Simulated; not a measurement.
# CsH (Fm-3m): phonons against volume, part 3 of 4

Which modes of CsH drive its thermal expansion?

DFT PBEsol, scalar-relativistic, plane waves, PAW.

So far, highest frequency (cm⁻¹): step 5 (lattice dynamics at this volume, V/V0 1) 699.

The database entry behind the starting cell differs from later determinations by our own check (0.1 to 0.3 % short, probably kX units), so it need not match the best structure at ambient conditions.

## 9. Other settings for the ground state

One run with other settings shows how much the ground state depends on them.

This step: DFT PBEsol, scalar-relativistic, plane waves, PAW; settings changed.

input.yaml reads:

```yaml
crystal:
  lattice:
    - [0.0, 3.1104071482, 3.1104071482]
    - [3.1104071482, 0.0, 3.1104071482]
    - [3.1104071482, 3.1104071482, 0.0]
  atoms:
    - { symbol: Cs, position: [0.0, 0.0, 0.0] }
    - { symbol: H, position: [0.5, 0.5, 0.5] }
kpoints:
  mp_grid: { grid: [8, 8, 8] }
hamiltonian:
  xc: pbesol
scf:
  occupations: { method: fixed }
  convergence: { dr2_threshold: 1.0e-08 }
output:
  forces: true
  eigenvalues: true
  stress: true
accuracy: low
```

Launch:

```bash
dft run input.yaml --threads 2 --pin off --max-ram 5120MiB --backend cpu --events-out ev --progress --plain --runs-dir out
```

Numbers of over 12 decimals in the logs are rounded to 6 here.

Output:

```text
Warning: output.stress: scf.convergence.dr2_threshold = 1e-8 eV is looser than the 2e-10 eV advised for a printed stress (1e-10 eV for each atom of the cell: 2). What an SCF threshold leaves in a stress goes as its square root, and in the free energy as the threshold itself, and one threshold admits the most on a small cell: [figures from the program's tests cut] Set scf.convergence.dr2_threshold to 2e-10 eV or tighter. The threshold is an SCF's pass mark: one that does not reach it within its budget of iterations ends unconverged, or closes short of it on a stop that the run arms, and scf.convergence.dr2_threshold's page says what that costs each kind of run
[...]
Crystal: 2 atoms, lattice volume = 60.184 Å³
Basis set: ecut = 420 eV, 1243 PW (Γ), exchange–correlation on 60×60×60 points (8 copies of the dense FFT grid, shifted against one another)
Bands: 9, of which v1, the nominal top of the filled ones, is band 5 counted from 1 (4 counted from 0)
Symmetry: 48 space group operations
[...]
k-points: 29 of 512
[...]
SCF iter   1: F=—  HF=-5601.803128 eV  |F-HF|=—  |Δ(HF+E_count)|=         —  Δρ=4.51e-3  dr2=1.23e-2  ethr=1.77e-3  ⟨swp⟩=4.1  Hψ=1661  notcnv=0  defer=50
[...]
SCF iter   6: F=-5601.799262 eV  HF=-5601.799262 eV  |F-HF|=6.56e-10  |Δ(HF+E_count)|=   1.80e-8  Δρ=7.75e-7  dr2=3.95e-10  ethr=1.00e-10  ⟨swp⟩=6.5  Hψ=1572  notcnv=0
SCF 1 converged in 6 iterations: F = -5601.799262 eV  dr2 = 3.95e-10
[...]
SCF converged after 6 iterations
Free energy (F): -5601.799262 eV
[...]
Internal energy: -5601.799262 eV  (E = F + TS)
E sigma→0 (E₀):  -5601.799262 eV
Fermi energy:    3.840945 eV
[...]
--- Stress (GPa, compression-positive) ---
        0.166854      -0.000000      -0.000000
       -0.000000       0.166854       0.000000
        0.000000       0.000000       0.166854
  P = ⅓ Tr σ = 0.1669 GPa (1.669 kbar)
--- Band table (eV; the first three rows and the last of 29) ---
[...]
```

Run time: 0.65 s. Hardware: 2 threads of Arm Neoverse V2, shared host; peak memory 0.29 GiB.

The run finished with changed settings (scf.convergence.dr2_threshold = 1e-08 and accuracy = "low"); it serves as a test.

## 10. Phonons, V/V0 0.985

Phonons at this volume give one point of F(V, T); meshes stay fixed along the series.

This step: DFT PBEsol, scalar-relativistic, plane waves, PAW.

input.yaml, the sections that differ from step 9:

```yaml
scf:
  occupations: { method: fixed }
output:
  eigenvalues: true
phonons:
  method: dfpt
  dielectric: true
  rigid_motions: translations
  qmesh: [4, 4, 4]
  temperatures: { t_max: 1000, t_step: 50 }
  qpath:
    path:
      - [[0.0, 0.0, 0.0], [0.5, 0.0, 0.5], [0.625, 0.25, 0.625]]
      - [[0.375, 0.375, 0.75], [0.0, 0.0, 0.0], [0.5, 0.5, 0.5], [0.5, 0.25, 0.75], [0.5, 0.0, 0.5]]
    npoints: 10
# crystal, kpoints, hamiltonian: as in step 9
# accuracy: removed
```

Output:

```text
[...]
Crystal: 2 atoms, lattice volume = 60.184 Å³
Basis set: ecut = 420 eV, 1243 PW (Γ), exchange–correlation on 60×60×60 points (8 copies of the dense FFT grid, shifted against one another)
Bands: 9, of which v1, the nominal top of the filled ones, is band 5 counted from 1 (4 counted from 0)
Symmetry: 48 space group operations
k-points: 59 of 512 (irreducible under 8 space group operations, time reversal used)
[...]
optical modes at Γ + LO–TO along q̂ = [0.0000, 1.0000, 0.0000]:
      ω (cm⁻¹)  modes    IR ((D/Å)²/amu)
        413.48      2            59.4336
        698.08      1            29.7168
  optical modes at Γ + LO–TO along q̂ = [0.0000, 0.0000, 1.0000]:
      ω (cm⁻¹)  modes    IR ((D/Å)²/amu)
        413.48      2            59.4336
        698.08      1            29.7168
--- Phonons (arbitrary-q DFPT): 8 irreducible q on the 4×4×4 mesh ---
[...]
interpolated dispersion: 63 rows × 6 modes
[...]
[key lines of the parts left out:]
SCF converged after 7 iterations
Free energy (F): -5601.799262 eV
Fermi energy:    3.840922 eV
```

It took 99 s on 2 threads; peak memory 0.93 GiB.

No mode is imaginary beyond numerical noise at the solved wavevectors. The highest zone-centre mode (no LO–TO term) moved by +2.8 % for a volume change of -1.5 %.

## 11. A cell at another volume, V/V0 1.03

Symmetry fixes every atom, so a single point at the scaled cell gives the energy and pressure of this member.

The cell differs from the one that the last finished run ended in (a 4.399 → 4.465 Å, b 4.399 → 4.465 Å, c 4.399 → 4.465 Å).

input.yaml, the sections that differ from step 10:

```yaml
crystal:
  lattice:
    - [0.0, 3.1570702037, 3.1570702037]
    - [3.1570702037, 0.0, 3.1570702037]
    - [3.1570702037, 3.1570702037, 0.0]
  atoms:
    - { symbol: Cs, position: [0.0, 0.0, 0.0] }
    - { symbol: H, position: [0.5, 0.5, 0.5] }
output:
  forces: true
  stress: true
  eigenvalues: true
# kpoints, hamiltonian, scf: as in step 10
# phonons: removed
```

Output:

```text
[...]
Crystal: 2 atoms, lattice volume = 62.934 Å³
Basis set: ecut = 420 eV, 1243 PW (Γ), exchange–correlation on 60×60×60 points (8 copies of the dense FFT grid, shifted against one another)
Bands: 9, of which v1, the nominal top of the filled ones, is band 5 counted from 1 (4 counted from 0)
Symmetry: 48 space group operations
[...]
k-points: 29 of 512
[...]
Free energy (F): -5601.798220 eV
[...]
Internal energy: -5601.798220 eV  (E = F + TS)
E sigma→0 (E₀):  -5601.798220 eV
Fermi energy:    3.466354 eV
[...]
--- Stress (GPa, compression-positive) ---
       -0.273173      -0.000000      -0.000000
        0.000000      -0.273173      -0.000000
       -0.000000      -0.000000      -0.273173
  P = ⅓ Tr σ = -0.2732 GPa (-2.732 kbar)
--- Band table (eV; the first three rows and the last of 29) ---
[...]
[key lines of the parts left out:]
SCF converged after 6 iterations
```

Elapsed: 0.72 s, on 2 threads; peak memory 0.29 GiB.

The run ends at a pressure of -0.27 GPa.

## 12. A run with changed settings

One run with other settings shows how much the ground state depends on them.

This step: DFT PBEsol, scalar-relativistic, plane waves, PAW; settings changed.

input.yaml: that of step 11 with these lines changed.

```diff
@@ -12,2 +12,3 @@
   xc: pbesol
+  dispersion: d3bjatm
 scf:
@@ -16,3 +17,5 @@
   forces: true
+  eigenvalues: true
   stress: true
-  eigenvalues: true
+basis:
+  ecutrho_ratio: 6
```

Output:

```text
[...]
Crystal: 2 atoms, lattice volume = 62.934 Å³
Basis set: ecut = 420 eV, 1243 PW (Γ), exchange–correlation on 80×80×80 points (8 copies of the dense FFT grid, shifted against one another)
Bands: 9, of which v1, the nominal top of the filled ones, is band 5 counted from 1 (4 counted from 0)
Symmetry: 48 space group operations
[...]
k-points: 29 of 512
[...]
Free energy (F): -5602.052105 eV
[...]
Internal energy: -5602.052105 eV  (E = F + TS)
E sigma→0 (E₀):  -5602.052105 eV
Fermi energy:    3.466355 eV
[...]
--- Stress (GPa, compression-positive) ---
       -0.929332      -0.000000      -0.000000
       -0.000000      -0.929332      -0.000000
        0.000000       0.000000      -0.929332
  P = ⅓ Tr σ = -0.9293 GPa (-9.293 kbar)
--- Band table (eV; the first three rows and the last of 29) ---
[...]
[key lines of the parts left out:]
SCF converged after 6 iterations
```

The job ended after 0.8 s (2 threads; peak memory 0.33 GiB).

Against step 11, the gap on the k-mesh stays at 2.11 eV and the pressure goes from -0.273 GPa to -0.929 GPa.

## 13. Lattice dynamics at this volume, V/V0 1.03

Phonons at this volume give one point of F(V, T); meshes stay fixed along the series.

This step: DFT PBEsol, scalar-relativistic, plane waves, PAW.

input.yaml, the sections that differ from step 12:

```yaml
hamiltonian:
  xc: pbesol
output:
  eigenvalues: true
phonons:
  method: dfpt
  dielectric: true
  rigid_motions: translations
  qmesh: [4, 4, 4]
  temperatures: { t_max: 1000, t_step: 50 }
  qpath:
    path:
      - [[0.0, 0.0, 0.0], [0.5, 0.0, 0.5], [0.625, 0.25, 0.625]]
      - [[0.375, 0.375, 0.75], [0.0, 0.0, 0.0], [0.5, 0.5, 0.5], [0.5, 0.25, 0.75], [0.5, 0.0, 0.5]]
    npoints: 10
# crystal, kpoints, scf: as in step 12
# basis: removed
```

Output:

```text
[...]
Crystal: 2 atoms, lattice volume = 62.934 Å³
Basis set: ecut = 420 eV, 1243 PW (Γ), exchange–correlation on 60×60×60 points (8 copies of the dense FFT grid, shifted against one another)
Bands: 9, of which v1, the nominal top of the filled ones, is band 5 counted from 1 (4 counted from 0)
Symmetry: 48 space group operations
k-points: 59 of 512 (irreducible under 8 space group operations, time reversal used)
[...]
optical modes at Γ + LO–TO along q̂ = [0.0000, 1.0000, 0.0000]:
      ω (cm⁻¹)  modes    IR ((D/Å)²/amu)
        379.76      2            58.8533
        672.72      1            29.4267
  optical modes at Γ + LO–TO along q̂ = [0.0000, 0.0000, 1.0000]:
      ω (cm⁻¹)  modes    IR ((D/Å)²/amu)
        379.76      2            58.8533
        672.72      1            29.4267
--- Phonons (arbitrary-q DFPT): 8 irreducible q on the 4×4×4 mesh ---
[...]
interpolated dispersion: 63 rows × 6 modes
[...]
[key lines of the parts left out:]
SCF converged after 7 iterations
Free energy (F): -5601.798220 eV
Fermi energy:    3.466333 eV
```

Elapsed: 1.7 min, on 2 threads; peak memory 0.96 GiB; 3.3 min of CPU time.

LO-TO term included. Phonon branches along the path, in cm⁻¹:

```tsv
point	branch 1	branch 2	branch 3	branch 4	branch 5	branch 6
Γ	0	0	0	380	380	673
halfway	27	27	52	403	403	620
X	35	35	60	408	408	474
halfway	36	41	59	420	450	473
U	38	50	56	446	466	531
jump to K	38	50	56	446	466	531
halfway	33	33	50	424	456	657
Γ	0	0	0	380	380	673
halfway	29	29	45	435	435	677
L	37	37	63	481	481	681
halfway	39	45	59	466	470	615
W	44	51	51	451	451	534
halfway	41	41	58	426	470	477
X	35	35	60	408	408	474
```

The phonon branches as a text plot (rows in cm⁻¹):

```
    666 |****                   *********************
    638 |    **              ***                     *
    610 |      *            *                         *
    581 |       *          *                           **
    553 |        *
    525 |         **     **                              ****
    496 |           *                                        *
    468 |            ************             ***********  ******
    440 |              **** **** *          **           *****
    411 |   ************        ****      **                  ***
    383 |***                        ******
    354 |
    326 |
    298 |
    269 |
    241 |
    213 |
    184 |
    156 |
    128 |
     99 |
     71 |       *********                      *********     ****
     43 |   ************************      ***********************
     14 |*******                 ***********
         Γ           X  U|K            Γ         L        W     X
```

No mode is imaginary beyond numerical noise at the solved wavevectors. The highest zone-centre mode (no LO–TO term) moved by -5.6 % for a volume change of +3.0 %.

## 14. A cell at another volume, V/V0 0.97

Symmetry fixes every atom, so a single point at the scaled cell gives the energy and pressure of this member.

The cell differs from the one that the last finished run ended in (a 4.465 → 4.376 Å, b 4.465 → 4.376 Å, c 4.465 → 4.376 Å).

input.yaml, the sections that differ from step 13:

```yaml
crystal:
  lattice:
    - [0.0, 3.0945374479, 3.0945374479]
    - [3.0945374479, 0.0, 3.0945374479]
    - [3.0945374479, 3.0945374479, 0.0]
  atoms:
    - { symbol: Cs, position: [0.0, 0.0, 0.0] }
    - { symbol: H, position: [0.5, 0.5, 0.5] }
output:
  forces: true
  stress: true
  eigenvalues: true
# kpoints, hamiltonian, scf: as in step 13
# phonons: removed
```

Output:

```text
[...]
Crystal: 2 atoms, lattice volume = 59.268 Å³
Basis set: ecut = 420 eV, 1139 PW (Γ), exchange–correlation on 60×60×60 points (8 copies of the dense FFT grid, shifted against one another)
Bands: 9, of which v1, the nominal top of the filled ones, is band 5 counted from 1 (4 counted from 0)
Symmetry: 48 space group operations
[...]
k-points: 29 of 512
[...]
Free energy (F): -5601.797830 eV
[...]
Internal energy: -5601.797830 eV  (E = F + TS)
E sigma→0 (E₀):  -5601.797830 eV
Fermi energy:    3.974521 eV
[...]
--- Stress (GPa, compression-positive) ---
        0.335503      -0.000000       0.000000
       -0.000000       0.335503       0.000000
       -0.000000      -0.000000       0.335503
  P = ⅓ Tr σ = 0.3355 GPa (3.355 kbar)
--- Band table (eV; the first three rows and the last of 29) ---
[...]
[key lines of the parts left out:]
SCF converged after 6 iterations
```

The job ended after 0.63 s (2 threads; peak memory 0.29 GiB).

The run ends at a pressure of 0.34 GPa.

## 15. A run with changed settings: basis.xc_grid = 1 and basis.ecutwfc = "40.4 Ry"

One run with other settings shows how much the ground state depends on them.

This step: DFT PBEsol, scalar-relativistic, plane waves, PAW; settings changed.

input.yaml: that of step 14 with these lines changed.

```diff
@@ -16,3 +16,6 @@
   forces: true
+  eigenvalues: true
   stress: true
-  eigenvalues: true
+basis:
+  xc_grid: 1
+  ecutwfc: "40.4 Ry"
```

Output:

```text
[...]
Crystal: 2 atoms, lattice volume = 59.268 Å³
Basis set: ecut = 549.670002 eV, 1759 PW (Γ)
Bands: 9, of which v1, the nominal top of the filled ones, is band 5 counted from 1 (4 counted from 0)
Symmetry: 48 space group operations
[...]
k-points: 29 of 512
[...]
Free energy (F): -5601.799276 eV
[...]
Internal energy: -5601.799276 eV  (E = F + TS)
E sigma→0 (E₀):  -5601.799276 eV
Fermi energy:    3.974554 eV
[...]
--- Stress (GPa, compression-positive) ---
        0.333791      -0.000000      -0.000000
       -0.000000       0.333791       0.000000
       -0.000000      -0.000000       0.333791
  P = ⅓ Tr σ = 0.3338 GPa (3.338 kbar)
--- Band table (eV; the first three rows and the last of 29) ---
[...]
[key lines of the parts left out:]
SCF converged after 6 iterations
```

Elapsed: 0.87 s, on 2 threads; peak memory 0.32 GiB; 1.6 s of CPU time.

The run ends at a pressure of 0.33 GPa.

## 16. Phonons, V/V0 0.97

Phonons at this volume give one point of F(V, T); meshes stay fixed along the series.

This step: DFT PBEsol, scalar-relativistic, plane waves, PAW.

input.yaml, the sections that differ from step 15:

```yaml
output:
  eigenvalues: true
phonons:
  method: dfpt
  dielectric: true
  rigid_motions: translations
  qmesh: [4, 4, 4]
  temperatures: { t_max: 1000, t_step: 50 }
  qpath:
    path:
      - [[0.0, 0.0, 0.0], [0.5, 0.0, 0.5], [0.625, 0.25, 0.625]]
      - [[0.375, 0.375, 0.75], [0.0, 0.0, 0.0], [0.5, 0.5, 0.5], [0.5, 0.25, 0.75], [0.5, 0.0, 0.5]]
    npoints: 10
# crystal, kpoints, hamiltonian, scf: as in step 15
# basis: removed
```

Output:

```text
[...]
Crystal: 2 atoms, lattice volume = 59.268 Å³
Basis set: ecut = 420 eV, 1139 PW (Γ), exchange–correlation on 60×60×60 points (8 copies of the dense FFT grid, shifted against one another)
Bands: 9, of which v1, the nominal top of the filled ones, is band 5 counted from 1 (4 counted from 0)
Symmetry: 48 space group operations
k-points: 59 of 512 (irreducible under 8 space group operations, time reversal used)
[...]
optical modes at Γ + LO–TO along q̂ = [0.0000, 1.0000, 0.0000]:
      ω (cm⁻¹)  modes    IR ((D/Å)²/amu)
        425.05      2            59.6726
        706.99      1            29.8363
  optical modes at Γ + LO–TO along q̂ = [0.0000, 0.0000, 1.0000]:
      ω (cm⁻¹)  modes    IR ((D/Å)²/amu)
        425.05      2            59.6726
        706.99      1            29.8363
--- Phonons (arbitrary-q DFPT): 8 irreducible q on the 4×4×4 mesh ---
[...]
interpolated dispersion: 63 rows × 6 modes
[...]
[key lines of the parts left out:]
SCF converged after 7 iterations
Free energy (F): -5601.797830 eV
Fermi energy:    3.974498 eV
```

Wall time 91 s (2 threads); peak memory 0.93 GiB; 3 min of CPU time.

LO-TO term included. The phonon branches at the labelled points (cm⁻¹):

```tsv
point	branch 1	branch 2	branch 3	branch 4	branch 5	branch 6
Γ	0	0	0	425	425	707
halfway	26	26	58	447	447	656
X	32	32	61	448	448	504
halfway	35	40	60	461	489	504
U	40	52	56	491	500	570
jump to K	40	52	56	491	500	570
halfway	33	37	53	467	506	694
Γ	0	0	0	425	425	707
halfway	31	31	46	483	483	713
L	40	40	66	531	531	718
halfway	42	48	61	509	517	653
W	48	51	51	486	486	579
halfway	40	42	59	465	502	520
X	32	32	61	448	448	504
```

The phonon branches as a text plot (rows in cm⁻¹):

```
    703 |****                   *********************
    673 |    **              ***                     *
    643 |      *            *                         **
    613 |       *          *                            *
    583 |        *        *                              ***
    553 |         **     *                                  **
    524 |           *   *  *****              **********
    494 |            ********   **          **         **********
    464 |             ***    *******      **                *****
    434 |*************              ******
    404 |
    374 |
    344 |
    314 |
    284 |
    254 |
    224 |
    194 |
    165 |
    135 |
    105 |
     75 |       ********                       ********        **
     45 |   **** *******************      ***********************
     15 |********                ***********
         Γ           X  U|K            Γ         L        W     X
```

No mode is imaginary beyond numerical noise at the solved wavevectors. The highest zone-centre mode (no LO–TO term) moved by +5.7 % for a volume change of -3.0 %.

## 17. A cell at another volume, V/V0 1.05

Symmetry fixes every atom, so a single point at the scaled cell gives the energy and pressure of this member.

The cell differs from the one that the last finished run ended in (a 4.376 → 4.493 Å, b 4.376 → 4.493 Å, c 4.376 → 4.493 Å).

input.yaml, the sections that differ from step 16:

```yaml
crystal:
  lattice:
    - [0.0, 3.177373464, 3.177373464]
    - [3.177373464, 0.0, 3.177373464]
    - [3.177373464, 3.177373464, 0.0]
  atoms:
    - { symbol: Cs, position: [0.0, 0.0, 0.0] }
    - { symbol: H, position: [0.5, 0.5, 0.5] }
output:
  forces: true
  stress: true
  eigenvalues: true
# kpoints, hamiltonian, scf: as in step 16
# phonons: removed
```

Output:

```text
[...]
Crystal: 2 atoms, lattice volume = 64.156 Å³
Basis set: ecut = 420 eV, 1243 PW (Γ), exchange–correlation on 64×64×64 points (8 copies of the dense FFT grid, shifted against one another)
Bands: 9, of which v1, the nominal top of the filled ones, is band 5 counted from 1 (4 counted from 0)
Symmetry: 48 space group operations
[...]
k-points: 29 of 512
[...]
Free energy (F): -5601.795476 eV
[...]
Internal energy: -5601.795476 eV  (E = F + TS)
E sigma→0 (E₀):  -5601.795476 eV
Fermi energy:    3.311577 eV
[...]
--- Stress (GPa, compression-positive) ---
       -0.440776      -0.000000       0.000000
       -0.000000      -0.440776      -0.000000
       -0.000000      -0.000000      -0.440776
  P = ⅓ Tr σ = -0.4408 GPa (-4.408 kbar)
--- Band table (eV; the first three rows and the last of 29) ---
[...]
[key lines of the parts left out:]
SCF converged after 6 iterations
```

Wall time 0.7 s (2 threads); peak memory 0.3 GiB.

The run ends at a pressure of -0.44 GPa.

[end of part 3 of 4]

[Logs are printed without paths, hosts, clocks, repeated set-up lines and the standing remarks that a program may print on its own settings, such as how far it seeks lower states.]

[Hosts, paths, dates, database ids (printed as entryN), source tags and the programs' standing remarks are cut or masked in the printed files.]

[A step with changed settings may run another functional than the one named; its input shows which.]

[Pressures of single members of a volume series are the stress at the run's cutoff; with an incomplete basis they can lie off −dE/dV of the same runs, and they are not shown converged.]
